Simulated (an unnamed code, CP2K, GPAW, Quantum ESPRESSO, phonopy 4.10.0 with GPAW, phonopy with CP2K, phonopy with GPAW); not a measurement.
# SnO2 (Cassiterite): modes at Γ in several programs

Aim: the zone-centre modes of SnO2 (Cassiterite) from the forces on displaced atoms, in more than one program.

Main program and level: GPAW 26.7.0; DFT PBE, scalar-relativistic, plane waves, GPAW PAW setups (first level).

### 1. The starting structure

The structure is tetragonal, space group P4_2/mnm (No. 136). The conventional cell has a = 4.738 Å, b = 4.738 Å, c = 3.187 Å, α = 90.00°, β = 90.00°, γ = 90.00°. Nearest to Sn lie 6 O at 2.05 to 2.06 Å. Nearest to O lie 3 Sn at 2.05 to 2.06 Å. Farther neighbours and most contacts between anions are not listed.

### 2. A probe with smearing

A cheap run with smearing and empty bands tells whether the crystal has a gap, which sets the smearing width and the k meshes later on.

This step: DFT PBE, scalar-relativistic, plane waves, PAW (unnamed code).

File input.yaml:

```yaml
crystal:
  lattice:
    - [4.738, 0.0, 0.0]
    - [0.0, 4.738, 0.0]
    - [0.0, 0.0, 3.1865]
  atoms:
    - { symbol: Sn, position: [0.0, 0.0, 0.0] }
    - { symbol: Sn, position: [0.5, 0.5, 0.5] }
    - { symbol: O, position: [0.3071, 0.3071, 0.0] }
    - { symbol: O, position: [0.1929, 0.8071, 0.5] }
    - { symbol: O, position: [0.6929, 0.6929, 0.0] }
    - { symbol: O, position: [0.8071, 0.1929, 0.5] }
kpoints:
  mp_grid: { grid: [4, 4, 6] }
hamiltonian:
  xc: pbe
scf:
  occupations: { method: gaussian, width: 0.1 }
output:
  forces: true
  stress: true
  eigenvalues: true
```

Command:

```bash
> dft run input.yaml --threads 4 --pin off --max-ram 9216MiB --backend cpu --events-out ev --progress --plain --runs-dir out
```

Numbers of over 12 decimals in the logs are rounded to 6 here.

Output:

```text
Engine: dft, x86_64-unknown-linux-gnu
Pseudopotentials: kind: paw
Pseudopotential: Sn, paw, valence charge 14, recommended cutoff 420 eV (normal), Sn.paw
Pseudopotential: O, paw, valence charge 6, recommended cutoff 420 eV (normal), O.paw
Functional definition: PBE
  parameter kappa = 0.804
  parameter beta = 0.066725
  exchange = pbe_x(kappa = kappa, mu = beta*pi^2/3)
  correlation = pbe_c(beta = beta)
Crystal: 6 atoms, lattice volume = 71.533 Å³
Basis set: ecut = 420 eV, 1411 PW (Γ), exchange–correlation on 64×64×48 points (8 copies of the dense FFT grid, shifted against one another)
Bands: 32, of which v1, the nominal top of the filled ones, is band 26 counted from 1 (25 counted from 0)
Symmetry: 16 space group operations
Space group: P42/mnm (ITA 136), of the structure as read, at distance tolerance 4.2e-5 Å
k-points: 24 of 96
Non-local potential: Sn, projectors of the file, l = 0: 2, l = 1: 2, l = 2: 2, l = 3: 2
[...]
atom   1  Sn     0.00000000     0.00000000     0.00000000
  atom   2  Sn    -0.00000000     0.00000000    -0.00000000
  atom   3  O     -0.19430299    -0.19430299     0.00000000
  atom   4  O      0.19430299    -0.19430299    -0.00000000
  atom   5  O      0.19430299     0.19430299    -0.00000000
  atom   6  O     -0.19430299     0.19430299     0.00000000
  max |Σ_I F_I| component: 2.78e-17 eV/Å
--- Stress (GPa, compression-positive) ---
       10.088871       0.000000       0.000000
        0.000000      10.088871       0.000000
        0.000000       0.000000      13.021914
  P = ⅓ Tr σ = 11.0666 GPa (110.666 kbar)
--- Band table (eV; the first three rows and the last of 24) ---
  k-point 0: bands = [... 22 lower, 8.3047, 8.7532, 8.7532, 9.5271, 10.8088, 15.6950, 15.8966, 15.8966, ... 1 higher]
  k-point 1: bands = [... 22 lower, 7.3870, 8.7740, 8.7740, 9.2974, 12.3011, 16.1971, 16.9813, 16.9813, ... 1 higher]
  k-point 2: bands = [... 22 lower, 7.1214, 8.5390, 8.5390, 8.6798, 14.3615, 16.4989, 18.4075, 18.9674, ... 1 higher]
  k-point 23: bands = [... 22 lower, 8.5580, 8.5580, 8.6927, 8.6927, 14.4669, 14.4669, 18.4242, 18.4242, ... 1 higher]
[key lines of the parts left out:]
SCF converged after 6 iterations
Free energy (F): -14317.838193 eV
Fermi energy:    10.167949 eV
```

The job ended after 0.62 s (4 threads of AMD EPYC 7R13 (Zen 3), shared host; peak memory 0.44 GiB; 2 s of CPU time).

Numbers from this step:

```
pressure          : 11.07 GPa
gap on the k-mesh : 1.282 eV
volume per atom   : 11.92 Å³
```

A gap of 1.3 eV opens on this mesh, so the crystal is taken as an insulator; the start stands at 11 GPa.

### 3. Relaxing the cell, Quantum ESPRESSO PBE

A level has its own equilibrium cell, which is sought here; levels that aren't relaxed below take the first one's cell. Plane waves with SSSP efficiency potentials: the basis doesn't move with the atoms and converges with the cutoff.

This step: DFT PBE, scalar-relativistic, plane waves, SSSP efficiency pseudopotentials (Quantum ESPRESSO 7.5).

File relax.py:

```python
import os
import numpy as np
from ase.io import read, write
from ase.calculators.espresso import Espresso, EspressoProfile
from ase.constraints import FixSymmetry
from ase.optimize import BFGS
from ase.filters import FrechetCellFilter

def calculator(label):
    return Espresso(profile=EspressoProfile(command='mpirun -n 4 pw.x -nk 4', pseudo_dir=os.path.abspath('pseudo')), directory=label,
                    pseudopotentials={'Sn': 'Sn.upf', 'O': 'O.upf'}, kpts=(6, 6, 8),
                    input_data=dict(ecutwfc=81.0, ecutrho=648.0, occupations='smearing', smearing='gaussian', degauss=0.002, conv_thr=1e-10,
                                    mixing_beta=0.7, electron_maxstep=200, tprnfor=True, tstress=True))

atoms = read('POSCAR')
atoms.set_constraint(FixSymmetry(atoms, symprec=1e-3))
atoms.calc = calculator('relax')
opt = BFGS(FrechetCellFilter(atoms), trajectory='relax.traj')
if not opt.run(fmax=0.002, steps=80):
    raise RuntimeError('relaxation not converged')
print('cell', atoms.cell.cellpar().round(4), 'volume per atom', round(atoms.get_volume() / len(atoms), 4))
```

File POSCAR:

```
Sn O 
 1.0000000000000000
     4.7380000000000004    0.0000000000000000    0.0000000000000000
     0.0000000000000000    4.7380000000000004    0.0000000000000000
     0.0000000000000000    0.0000000000000000    3.1865000000000001
 Sn  O  
   2   4
Direct
  0.0000000000000000  0.0000000000000000  0.0000000000000000
  0.5000000000000000  0.5000000000000000  0.5000000000000000
  0.3071000000000000  0.3071000000000000  0.0000000000000000
  0.1929000000000000  0.8071000000000000  0.5000000000000000
  0.6929000000000000  0.6929000000000000  0.0000000000000000
  0.8071000000000000  0.1929000000000000  0.5000000000000000
```

Command:

```bash
> python relax.py
```

Output:

```text

```

The run was cut off at its time limit.

The time allotted to this level ran out, so this level gives no phonons.

### 4. Relaxing the cell, GPAW PBE

A level has its own equilibrium cell, which is sought here; levels that aren't relaxed below take the first one's cell. Plane waves don't move with the atoms and converge with the cutoff; the PAW setups add fixed atomic parts.

This step: DFT PBE, scalar-relativistic, plane waves, GPAW PAW setups (GPAW 26.7.0).

File relax.py:

```python
import os
import numpy as np
from ase.io import read, write
from gpaw import GPAW, PW, FermiDirac
from ase.constraints import FixSymmetry
from ase.optimize import BFGS
from ase.filters import FrechetCellFilter

def calculator(label):
    return GPAW(mode=PW(850), xc='PBE', kpts={'size': (6, 6, 8), 'gamma': True}, occupations=FermiDirac(0.01),
                convergence={'forces': 1e-4, 'density': 1e-7}, maxiter=200, txt=label + '.txt')

atoms = read('POSCAR')
atoms.set_constraint(FixSymmetry(atoms, symprec=1e-3))
atoms.calc = calculator('relax')
opt = BFGS(FrechetCellFilter(atoms), trajectory='relax.traj')
if not opt.run(fmax=0.002, steps=80):
    raise RuntimeError('relaxation not converged')
print('cell', atoms.cell.cellpar().round(4), 'volume per atom', round(atoms.get_volume() / len(atoms), 4))
```

POSCAR is that of step 3.

Command:

```bash
> mpirun -n 4 gpaw python relax.py
```

Output:

```text
[clock times left out]
Step          Energy          fmax
BFGS:    0      -38.775424        0.843390
BFGS:    1      -38.799625        0.716187
BFGS:    2      -38.862413        0.245687
BFGS:    3      -38.868354        0.229724
BFGS:    4      -38.874585        0.108568
BFGS:    5      -38.875764        0.069181
[...]
BFGS:   10      -38.876584        0.013322
BFGS:   11      -38.876628        0.005323
BFGS:   12      -38.876635        0.000674
cell [ 4.8178  4.8178  3.23   90.     90.     90.    ] volume per atom 12.4952
cell [ 4.8178  4.8178  3.23   90.     90.     90.    ] volume per atom 12.4952
cell [ 4.8178  4.8178  3.23   90.     90.     90.    ] volume per atom 12.4952
cell [ 4.8178  4.8178  3.23   90.     90.     90.    ] volume per atom 12.4952
```

Hardware: 4 MPI ranks.

The steps of the relaxation:

| step | energy less that of the first step (eV) | largest force (eV/Å) | volume (Å³) |
| --- | --- | --- | --- |
| 1 | 0.0000 | 0.2543 | 71.53 |
| 2 | -0.0242 | 0.1452 | 71.90 |
| 3 | -0.0870 | 0.2433 | 73.91 |
| 4 | -0.0929 | 0.2271 | 74.35 |
| 5 | -0.0992 | 0.1071 | 74.90 |
| 6 | -0.1003 | 0.0244 | 74.96 |
| 7 | -0.1005 | 0.0064 | 74.92 |
| 8 | -0.1006 | 0.0133 | 74.89 |
| 9 | -0.1008 | 0.0226 | 74.85 |
| 10 | -0.1010 | 0.0229 | 74.86 |
| 11 | -0.1012 | 0.0121 | 74.91 |
| 12 | -0.1012 | 0.0027 | 74.96 |
| 13 | -0.1012 | 0.0002 | 74.97 |

| conventional cell, symmetrised | before | after | change |
| --- | --- | --- | --- |
| a (Å) | 4.738 | 4.818 | +1.7 % |
| b (Å) | 4.738 | 4.818 | +1.7 % |
| c (Å) | 3.187 | 3.230 | +1.4 % |
| volume (Å³/atom) | 11.92 | 12.50 | +4.8 % |

Final coordinates:

```cif
data_structure
_symmetry_space_group_name_H-M 'P 1'
_symmetry_Int_Tables_number 1
_cell_length_a 4.8178
_cell_length_b 4.8178
_cell_length_c 3.2300
_cell_angle_alpha 90.000
_cell_angle_beta 90.000
_cell_angle_gamma 90.000
_cell_volume 74.97
loop_
_atom_site_label
_atom_site_type_symbol
_atom_site_fract_x
_atom_site_fract_y
_atom_site_fract_z
_atom_site_occupancy
Sn1 Sn 0.00000 0.00000 0.00000 1
Sn2 Sn 0.50000 0.50000 0.50000 1
O3 O 0.30654 0.30654 0.00000 1
O4 O 0.19346 0.80654 0.50000 1
O5 O 0.69346 0.69346 0.00000 1
O6 O 0.80654 0.19346 0.50000 1
```

Numbers from this step:

- volume per atom: 12.50 Å³

The cutoff is raised for this step, since the stress converges more slowly than the forces and a low one would shrink the cell.

### 5. Displaced cells, GPAW PBE (own cell)

At the zone centre all cells move alike, so single atoms of the unit cell are moved, by 0.02 Å along the few directions that symmetry leaves unlike.

File forces.py:

```python
import os
import numpy as np
from ase.io import read, write
from gpaw import GPAW, PW, FermiDirac
from glob import glob
from ase.parallel import parprint, world

def calculator(label):
    return GPAW(mode=PW(400), xc='PBE', kpts={'size': (6, 6, 8), 'gamma': True}, occupations=FermiDirac(0.01),
                convergence={'forces': 1e-4, 'density': 1e-7}, maxiter=200, txt=label + '.txt')

forces = []
for name in sorted(glob('POSCAR-*')):
    atoms = read(name, format='vasp')
    atoms.calc = calculator(name.replace('POSCAR', 'disp'))
    forces.append(atoms.get_forces())
    parprint(name, 'energy', round(atoms.get_potential_energy(), 6), 'eV  largest force', round(float(abs(forces[-1]).max()), 5), 'eV/A', flush=True)
if world.rank == 0:
    np.save('forces.npy', np.array(forces))
```

File POSCAR:

```
Sn O 
 1.0000000000000000
     4.8177519000000002    0.0000000000000000    0.0000000000000000
     0.0000000000000000    4.8177519000000002    0.0000000000000000
     0.0000000000000000    0.0000000000000000    3.2300153999999996
 Sn  O  
   2   4
Direct
  0.0000000000000000  0.0000000000000000  0.0000000000000000
  0.5000000000000000  0.5000000000000000  0.5000000000000000
  0.3065388000000000  0.3065388000000000  0.0000000000000000
  0.1934612000000000  0.8065387999999999  0.5000000000000000
  0.6934612000000000  0.6934612000000000  0.0000000000000000
  0.8065387999999999  0.1934612000000000  0.5000000000000000
```

File displace.py:

```python
import phonopy
from phonopy.interface.calculator import read_crystal_structure, write_supercells_with_displacements

cell, info = read_crystal_structure('POSCAR', interface_mode='vasp')
ph = phonopy.Phonopy(cell, supercell_matrix=[1, 1, 1], primitive_matrix='P')
ph.generate_displacements(distance=0.02)
write_supercells_with_displacements('vasp', ph.supercell, ph.supercells_with_displacements)
ph.save('phonopy_disp.yaml')
print(len(ph.supercells_with_displacements), 'displaced supercells of', len(ph.supercell), 'atoms')
```

Command:

```bash
> python displace.py
> mpirun -n 4 gpaw python forces.py
```

Output:

```text
POSCAR-001 energy -31.263931 eV  largest force 0.3576 eV/A
POSCAR-002 energy -31.264044 eV  largest force 0.28361 eV/A
POSCAR-003 energy -31.266924 eV  largest force 0.1534 eV/A
```

Worked out from the results:

```
net force left over, by displaced cell : 2.80e-4, 0.02898, 0.02966 eV/Å
```

The largest force components lie between 0.15 and 0.36 eV/Å. The forces are taken at 400 eV, well under the cutoff of the relaxation, so they carry a larger basis error. The forces don't sum to zero: up to 0.030 eV/Å is left over, a ripple of the grid that the frequencies inherit.

### 6. From forces to phonons, GPAW PBE (own cell)

Forces over shifts give the constants, symmetry fills in the rest, and the drift of the forces is removed so that the acoustic modes vanish at Γ.

File phonons.py:

```python
import numpy as np
import phonopy

ph = phonopy.load('phonopy_disp.yaml', produce_fc=False, is_nac=False)
f = np.load('forces.npy')
ph.forces = f - f.mean(axis=1, keepdims=True)
ph.produce_force_constants()
ph.symmetrize_force_constants()
ph.run_qpoints([[0, 0, 0]])
print('THz', np.round(ph.qpoints.frequencies[0], 3))
ph.set_irreps([0, 0, 0], degeneracy_tolerance=0.05)
ph.show_irreps()
```

Command:

```bash
> python phonons.py
```

Output:

```text
THz [-0.     0.     0.     2.918  4.569  6.459  6.459  7.872  7.872  9.675
 13.388 14.521 14.521 16.508 16.508 17.028 18.003 21.25 ]

-------------------------------
  Irreducible representations
-------------------------------
q-point: [0. 0. 0.]
Point group: 4/mmm
Point group at q-point: 4/mmm

Original rotation matrices:

     1         2         3         4         5         6
 --------  --------  --------  --------  --------  --------
  1  0  0  -1  0  0   0 -1  0   0  1  0  -1  0  0   1  0  0
  0  1  0   0 -1  0   1  0  0  -1  0  0   0 -1  0   0  1  0
  0  0  1   0  0 -1   0  0  1   0  0 -1   0  0  1   0  0 -1

     7         8         9        10        11        12
 --------  --------  --------  --------  --------  --------
  0  1  0   0 -1  0   1  0  0  -1  0  0   0 -1  0   0  1  0
 -1  0  0   1  0  0   0 -1  0   0  1  0  -1  0  0   1  0  0
  0  0  1   0  0 -1   0  0 -1   0  0  1   0  0 -1   0  0  1

    13        14        15        16
 --------  --------  --------  --------
 -1  0  0   1  0  0   0  1  0   0 -1  0
  0  1  0   0 -1  0   1  0  0  -1  0  0
  0  0 -1   0  0  1   0  0 -1   0  0  1

Transformation matrix:

 1.000  0.000  0.000
 0.000  1.000  0.000
 0.000  0.000  1.000

Rotation matrices after transformation matrix:

     E         i        C4        S4        C2        sgh
 --------  --------  --------  --------  --------  --------
  1  0  0  -1  0  0   0 -1  0   0  1  0  -1  0  0   1  0  0
  0  1  0   0 -1  0   1  0  0  -1  0  0   0 -1  0   0  1  0
  0  0  1   0  0 -1   0  0  1   0  0 -1   0  0  1   0  0 -1

    C4        S4        C2'       sgv      C2''       sgd
 --------  --------  --------  --------  --------  --------
  0  1  0   0 -1  0   1  0  0  -1  0  0   0 -1  0   0  1  0
 -1  0  0   1  0  0   0 -1  0   0  1  0  -1  0  0   1  0  0
  0  0  1   0  0 -1   0  0 -1   0  0  1   0  0 -1   0  0  1

    C2'       sgv      C2''       sgd
 --------  --------  --------  --------
 -1  0  0   1  0  0   0  1  0   0 -1  0
  0  1  0   0 -1  0   1  0  0  -1  0  0
  0  0 -1   0  0  1   0  0 -1   0  0  1

Character table:

  1 (  -0.000): Not found. Try adjusting tolerance value in IRREPS.
    ( 3,   0.0) ( 3, 180.0) ( 1,   0.0) ( 1, 180.0) ( 1, 180.0) ( 1,   0.0)
    ( 1,   0.0) ( 1, 180.0) ( 1, 180.0) ( 1,   0.0) ( 1, 180.0) ( 1,   0.0)
    ( 1, 180.0) ( 1,   0.0) ( 1, 180.0) ( 1,   0.0)

  4 (   2.918): B1g
    ( 1,   0.0) ( 1,   0.0) ( 1, 180.0) ( 1, 180.0) ( 1,   0.0) ( 1,   0.0)
    ( 1, 180.0) ( 1, 180.0) ( 1,   0.0) ( 1,   0.0) ( 1, 180.0) ( 1, 180.0)
    ( 1,   0.0) ( 1,   0.0) ( 1, 180.0) ( 1, 180.0)

  5 (   4.569): B1u
    ( 1,   0.0) ( 1, 180.0) ( 1, 180.0) ( 1,   0.0) ( 1,   0.0) ( 1, 180.0)
    ( 1, 180.0) ( 1,   0.0) ( 1,   0.0) ( 1, 180.0) ( 1, 180.0) ( 1,   0.0)
    ( 1,   0.0) ( 1, 180.0) ( 1, 180.0) ( 1,   0.0)

  6 (   6.459): Eu
    ( 2,   0.0) ( 2, 180.0) ( 0,   0.0) ( 0,   0.0) ( 2, 180.0) ( 2,   0.0)
    ( 0,   0.0) ( 0,   0.0) ( 0,   0.0) ( 0,   0.0) ( 0,   0.0) ( 0,   0.0)
    ( 0,   0.0) ( 0,   0.0) ( 0,   0.0) ( 0,   0.0)

  8 (   7.872): Eu
    ( 2,   0.0) ( 2, 180.0) ( 0,   0.0) ( 0,   0.0) ( 2, 180.0) ( 2,   0.0)
    ( 0,   0.0) ( 0,   0.0) ( 0,   0.0) ( 0,   0.0) ( 0,   0.0) ( 0,   0.0)
    ( 0,   0.0) ( 0,   0.0) ( 0,   0.0) ( 0,   0.0)

 10 (   9.675): A2g
    ( 1,   0.0) ( 1,   0.0) ( 1,   0.0) ( 1,   0.0) ( 1,   0.0) ( 1,   0.0)
    ( 1,   0.0) ( 1,   0.0) ( 1, 180.0) ( 1, 180.0) ( 1, 180.0) ( 1, 180.0)
    ( 1, 180.0) ( 1, 180.0) ( 1, 180.0) ( 1, 180.0)

 11 (  13.388): A2u
    ( 1,   0.0) ( 1, 180.0) ( 1,   0.0) ( 1, 180.0) ( 1,   0.0) ( 1, 180.0)
    ( 1,   0.0) ( 1, 180.0) ( 1, 180.0) ( 1,   0.0) ( 1, 180.0) ( 1,   0.0)
    ( 1, 180.0) ( 1,   0.0) ( 1, 180.0) ( 1,   0.0)

 12 (  14.521): Eg
    ( 2,   0.0) ( 2,   0.0) ( 0,   0.0) ( 0,   0.0) ( 2, 180.0) ( 2, 180.0)
    ( 0,   0.0) ( 0,   0.0) ( 0,   0.0) ( 0,   0.0) ( 0,   0.0) ( 0,   0.0)
    ( 0,   0.0) ( 0,   0.0) ( 0,   0.0) ( 0,   0.0)

 14 (  16.508): Eu
    ( 2,   0.0) ( 2, 180.0) ( 0,   0.0) ( 0,   0.0) ( 2, 180.0) ( 2,   0.0)
    ( 0,   0.0) ( 0,   0.0) ( 0,   0.0) ( 0,   0.0) ( 0,   0.0) ( 0,   0.0)
    ( 0,   0.0) ( 0,   0.0) ( 0,   0.0) ( 0,   0.0)

 16 (  17.028): B1u
    ( 1,   0.0) ( 1, 180.0) ( 1, 180.0) ( 1,   0.0) ( 1,   0.0) ( 1, 180.0)
    ( 1, 180.0) ( 1,   0.0) ( 1,   0.0) ( 1, 180.0) ( 1, 180.0) ( 1,   0.0)
    ( 1,   0.0) ( 1, 180.0) ( 1, 180.0) ( 1,   0.0)

 17 (  18.003): A1g
    ( 1,   0.0) ( 1,   0.0) ( 1,   0.0) ( 1,   0.0) ( 1,   0.0) ( 1,   0.0)
    ( 1,   0.0) ( 1,   0.0) ( 1,   0.0) ( 1,   0.0) ( 1,   0.0) ( 1,   0.0)
    ( 1,   0.0) ( 1,   0.0) ( 1,   0.0) ( 1,   0.0)

 18 (  21.250): B2g
    ( 1,   0.0) ( 1,   0.0) ( 1, 180.0) ( 1, 180.0) ( 1,   0.0) ( 1,   0.0)
    ( 1, 180.0) ( 1, 180.0) ( 1, 180.0) ( 1, 180.0) ( 1,   0.0) ( 1,   0.0)
    ( 1, 180.0) ( 1, 180.0) ( 1,   0.0) ( 1,   0.0)
```

Numbers from this step:

- highest optical zone-centre mode (no LO-TO term): 708.8 cm⁻¹
- lowest optical zone-centre mode: 97.35 cm⁻¹

No LO-TO term; unit eigenvectors of the mass-weighted matrix. The modes at Γ (shares of kinetic energy by element, %):

| mode | frequency (cm⁻¹) | Sn % | O % |
| --- | --- | --- | --- |
| 1 | 0.0 | 79 | 21 |
| 2 | 0.0 | 79 | 21 |
| 3 | 0.0 | 79 | 21 |
| 4 | 97.4 | 0 | 100 |
| 5 | 152.4 | 94 | 6 |
| 6 | 215.5 | 19 | 81 |
| 7 | 215.5 | 19 | 81 |
| 8 | 262.6 | 94 | 6 |
| 9 | 262.6 | 94 | 6 |
| 10 | 322.7 | 0 | 100 |
| 11 | 446.6 | 21 | 79 |
| 12 | 484.4 | 0 | 100 |
| 13 | 484.4 | 0 | 100 |
| 14 | 550.7 | 8 | 92 |
| 15 | 550.7 | 8 | 92 |
| 16 | 568.0 | 6 | 94 |
| 17 | 600.5 | 0 | 100 |
| 18 | 708.8 | 0 | 100 |

Displacements in mode 4 (97.4 cm⁻¹), the largest set to 1:
```
Sn1  0.00  0.00  0.00
Sn2  0.00  0.00  0.00
O3  -1.00  1.00  0.00
O4   1.00  1.00  0.00
O5   1.00 -1.00  0.00
O6  -1.00 -1.00  0.00
```

Displacements in mode 5 (152.4 cm⁻¹), the largest set to 1:
```
Sn1  0.00  0.00  1.00
Sn2  0.00  0.00 -1.00
O3   0.00  0.00 -0.49
O4   0.00  0.00  0.49
O5   0.00  0.00 -0.49
O6   0.00  0.00  0.49
```

The lowest optical mode at Γ lies at 97 cm⁻¹.

### 7. Atoms to rest in the given cell, CP2K PBE DZVP-MOLOPT-SR-GTH

The cell is kept, and the atoms are brought to rest at this level, so that the force constants belong to its own geometry. Gaussian orbitals (DZVP-MOLOPT-SR-GTH) carry the states and a plane-wave grid the density; both limit the forces.

This step: DFT PBE, Gaussian and plane waves, DZVP-MOLOPT-SR-GTH basis, GTH pseudopotentials (CP2K 2026.2).

File relax.py:

```python
import os
import numpy as np
from ase.io import read, write
from ase.units import Rydberg
from ase.calculators.cp2k import CP2K
from ase.constraints import FixSymmetry
from ase.optimize import BFGS

INP = '''&FORCE_EVAL
 &DFT
  &XC
   &XC_FUNCTIONAL PBE
   &END
  &END
  &MGRID
   REL_CUTOFF 60
  &END
  &QS
   EPS_DEFAULT 1E-12
  &END
  &KPOINTS
   SCHEME MONKHORST-PACK 6 6 8
   GAMMA_CENTERED T
  &END
  &SCF
   EPS_SCF 2E-8
   SCF_GUESS ATOMIC
   ADDED_MOS 12
   &DIAGONALIZATION
   &END
   &MIXING
    METHOD BROYDEN_MIXING
    ALPHA 0.2
    NBUFFER 10
   &END
   &SMEAR
    METHOD FERMI_DIRAC
    ELECTRONIC_TEMPERATURE 300
   &END
  &END
 &END
&END'''

def calculator(label):
    return CP2K(command='mpirun -n 4 cp2k.psmp -s', label=label, xc=None, basis_set='DZVP-MOLOPT-SR-GTH', basis_set_file='BASIS_MOLOPT',
                potential_file='GTH_POTENTIALS', pseudo_potential='GTH-PBE', cutoff=1200 * Rydberg, max_scf=200,
                stress_tensor=False, print_level='MEDIUM', inp=INP)

atoms = read('POSCAR')
atoms.set_constraint(FixSymmetry(atoms, symprec=1e-3))
atoms.calc = calculator('relax')
opt = BFGS(atoms, trajectory='relax.traj')
if not opt.run(fmax=0.002, steps=80):
    raise RuntimeError('relaxation not converged')
print('cell', atoms.cell.cellpar().round(4), 'volume per atom', round(atoms.get_volume() / len(atoms), 4))
```

POSCAR is that of step 5.

Command:

```bash
> python relax.py
```

Output:

```text
[clock times left out]
Step          Energy          fmax
BFGS:    0    -1936.147648        0.020724
BFGS:    1    -1936.147669        0.014318
BFGS:    2    -1936.147688        0.000010
cell [ 4.8178  4.8178  3.23   90.     90.     90.    ] volume per atom 12.4952
```

No atom moved by 0.005 Å in the relaxation.

The free energy falls by 0.0 meV an atom, and the optimiser's largest gradient ends at 1.0e-5 eV/Å.

(Part 1 of 2 ends here.)

[Host names and launcher messages were left out of these logs when they were recorded.]

[Logs are printed without paths, hosts, clocks, repeated set-up lines and the standing remarks that a program may print on its own settings, such as how far it seeks lower states.]

[Hosts, paths, dates, database ids (printed as entryN), source tags and the programs' standing remarks are cut or masked in the printed files.]
